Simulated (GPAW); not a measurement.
# Energy mapping worked by hand: GdP

Aim: get Heisenberg couplings of GdP from the energies of collinear orders, with pencil and paper, and test them on an order left out of the fit.

Calculated with GPAW 26.7.0; PBE with U = 6 eV on Gd f; plane waves with GPAW's PAW setups, scalar-relativistic.

## Step 1: The structure

Symmetry: Fm-3m, No. 225, cubic system. The conventional cell has a = 5.740 Å, b = 5.740 Å, c = 5.740 Å, α = 90.00°, β = 90.00°, γ = 90.00°. Gd has 6 P at 2.87 Å nearest. P has 6 Gd at 2.87 Å nearest. Farther neighbours are not listed.

The cell comes from a database of computed structures and need not be the stable phase.

## Step 2: The parallel order

All energies count from this run. A Hubbard U of customary size acts on the open shell; it was not fitted to this crystal.

The input, order1.py:

```python
import json
import numpy as np
from ase import Atoms
from ase.parallel import paropen, parprint
from gpaw import GPAW

atoms = Atoms(['Gd', 'P'],
    cell=[[0.0, 2.86993752, 2.86993752],
         [2.86993752, 0.0, 2.86993752],
         [2.86993752, 2.86993752, 0.0]],
    scaled_positions=[[0.0, 0.0, 0.0],
         [0.5, 0.5, 0.5]],
    pbc=True,
    magmoms=[7.0, 0.0])
atoms.calc = GPAW(mode={'name': 'pw', 'ecut': 700},
    xc='PBE',
    kpts={'size': (10, 10, 10), 'gamma': True},
    occupations={'name': 'fermi-dirac', 'width': 0.05},
    convergence={'density': 1e-05, 'energy': 1e-05},
    maxiter=200,
    setups={'Gd': ':f,6.0'},
    symmetry={'tolerance': 1e-4},
    txt='order1.txt')
e = atoms.get_potential_energy(force_consistent=True)
res = {'free_energy': e, 'energy_sigma0': atoms.get_potential_energy(), 'fermi_energy': atoms.calc.get_fermi_level()}
res['moments'] = atoms.get_magnetic_moments().tolist()
res['total'] = atoms.get_magnetic_moment()
parprint('site moments (muB):', np.round(res['moments'], 3))
parprint(f"total moment: {res['total']:.3f} muB")
parprint(f'free energy: {e:.6f} eV')
atoms.calc.write('order1.gpw')
with paropen('results.json', 'w') as f:
    json.dump(res, f)
```

The run is started by

```console
OMP_NUM_THREADS=1 mpirun -n 4 gpaw python order1.py > order1.log
```

The program printed:

```text
site moments (muB): [ 6.944 -0.062]
total moment: 6.994 muB
free energy: -22.218814 eV

--- order1.txt ---
Input parameters:
  mode=PW(ecut=700),
  convergence={'density': 1e-05, 'energy': 1e-05},
  kpts=MonkhorstPack(size=(10, 10, 10), gamma=True),
  maxiter=200,
  occupations=Occupations(name='fermi-dirac', width=0.05),
  setups={'Gd': ':f,6.0'},
  symmetry=Symmetry(tolerance=0.0001),
  xc=XC(name='PBE')

[...]
|          4 |        -2.118 |     1.000 |        -2.103 |     1.000 |
[...]
|         13 |         8.690 |     0.000 |        11.899 |     0.000 |
|         14 |         8.690 |     0.000 |        12.340 |     0.000 |
|         15 |         9.394 |     0.000 |        12.340 |     0.000 |
|        ... |               |           |               |           |
|         21 |        16.360 |     0.000 |        17.194 |     0.000 |

No gap
No difference between direct/indirect transitions

[key lines of the parts left out:]
Free energy:     -22.218814
Converged in 14 steps
dipole moment: (-32.059386, -32.059386, -32.059386)  # |e|*Ang
Fermi level: 8.094
```

It took 24 s on 4 MPI ranks of Intel Xeon Platinum 8488C (Sapphire Rapids), shared host; peak memory 0.91 GiB; 94 s of CPU time.

Spin moment in the augmentation sphere by atom:

| atom | spin moment in the augmentation sphere (μB) |
| --- | --- |
| Gd1 | 6.94 |
| P2 | -0.06 |

Numbers from this step:

| Item | Value |
| --- | --- |
| magnetization | 6.994 μB |
| final state | ferromagnetic |

After 14 cycles the largest moment stands at 6.94 μB.

## Step 3: The orders used for the fit

The other orders were run with the same settings, on meshes that hold the same points. Free energies (smearing 0.05 eV, its entropy term included) are divided by the number of Gd atoms; q is in fractions of the reciprocal vectors of the first run's cell.

| order | atoms | mesh | free energy (eV) | eV per Gd | largest moment (μB) |
| --- | --- | --- | --- | --- | --- |
| F + | 2 | 10×10×10 | -22.2188 | -22.2188 | 6.94 |
| AF q=(0,0,1/2) +- | 4 | 10×10×5 | -44.4440 | -22.2220 | 6.96 |

## Step 4: Counting neighbours

With E = −Σ J e_i·e_j over ordered pairs of unit vectors, turning a neighbour from parallel to opposed costs 2J a Gd atom. So an order lies 2 Σ n J over the parallel one, n being the opposed neighbours in each shell.

| shell | distance (Å) | neighbours | opposed in AF q=(0,0,1/2) +- | opposed in AF q=(0,1/2,1/2) +- |
| --- | --- | --- | --- | --- |
| J1 | 4.06 | 12 | 6 | 8 |
| J2 | 5.74 | 6 | 6 | 0 |

Only J1 is kept.

## Step 5: Solving

```
2 × 6 × J1 = -3.17 meV    (AF q=(0,0,1/2) +-)
J1 = -0.26 meV
```

## Step 6: The test

The couplings now give the orders that were left out:

```
2 × 8 × (-0.26) = -4.16 meV    (AF q=(0,1/2,1/2) +-)
```

The runs themselves:

| order | atoms | mesh | free energy (eV) | eV per Gd | largest moment (μB) | over the parallel order (meV) | foretold (meV) |
| --- | --- | --- | --- | --- | --- | --- | --- |
| AF q=(0,1/2,1/2) +- | 4 | 10×5×10 | -44.4362 | -22.2181 | 6.95 | +0.71 | -4.16 |

## Step 7: One more shell

The miss asks for the next shell, which takes one more order into the fit and leaves none for a test.

```
2 × 6 × J1 + 2 × 6 × J2 = -3.17 meV    (AF q=(0,0,1/2) +-)
2 × 8 × J1 = +0.71 meV    (AF q=(0,1/2,1/2) +-)
J1 = +0.04 meV
J2 = -0.31 meV
```

## Step 8: Results

```
J1 (Gd–Gd at 4.06 Å)                : -0.26 meV
largest miss on the orders left out : 4.9 meV
J1 with 2 shells                    : 0.04 meV
J2 with 2 shells                    : -0.31 meV
```

**Reading.** The model misses the order left out by 4.9 meV, 126 % of the span of the orders, so it fails: these couplings alone don't describe the crystal. With the next shell added the couplings are J1 = +0.04 and J2 = -0.31 meV, untested. The first dropped shell that the test feels is J2 at 5.74 Å. The site moments spread by 0.18 % over the orders. In a metal couplings reach far, and the mesh was not tested. The couplings are effective ones: further shells with opposed neighbours are folded into them or show in the miss. No mean-field temperature is given: it needs a model that holds, an unfrustrated order and couplings in all three dimensions. The f shell is half filled, so the spin-only picture is fair.

[Logs and program files are shortened in this print: banners, set-up blocks, solver, clock and traceback lines can be left out without a mark of their own.]

[Logs are printed without paths, hosts, clocks, repeated set-up lines and the standing remarks that a program may print on its own settings, such as how far it seeks lower states.]

[Hosts, paths, dates, database ids (printed as entryN), source tags and the programs' standing remarks are cut or masked in the printed files.]

[Where a cell is said to come from a database of computed structures, the database is the Materials Project.]
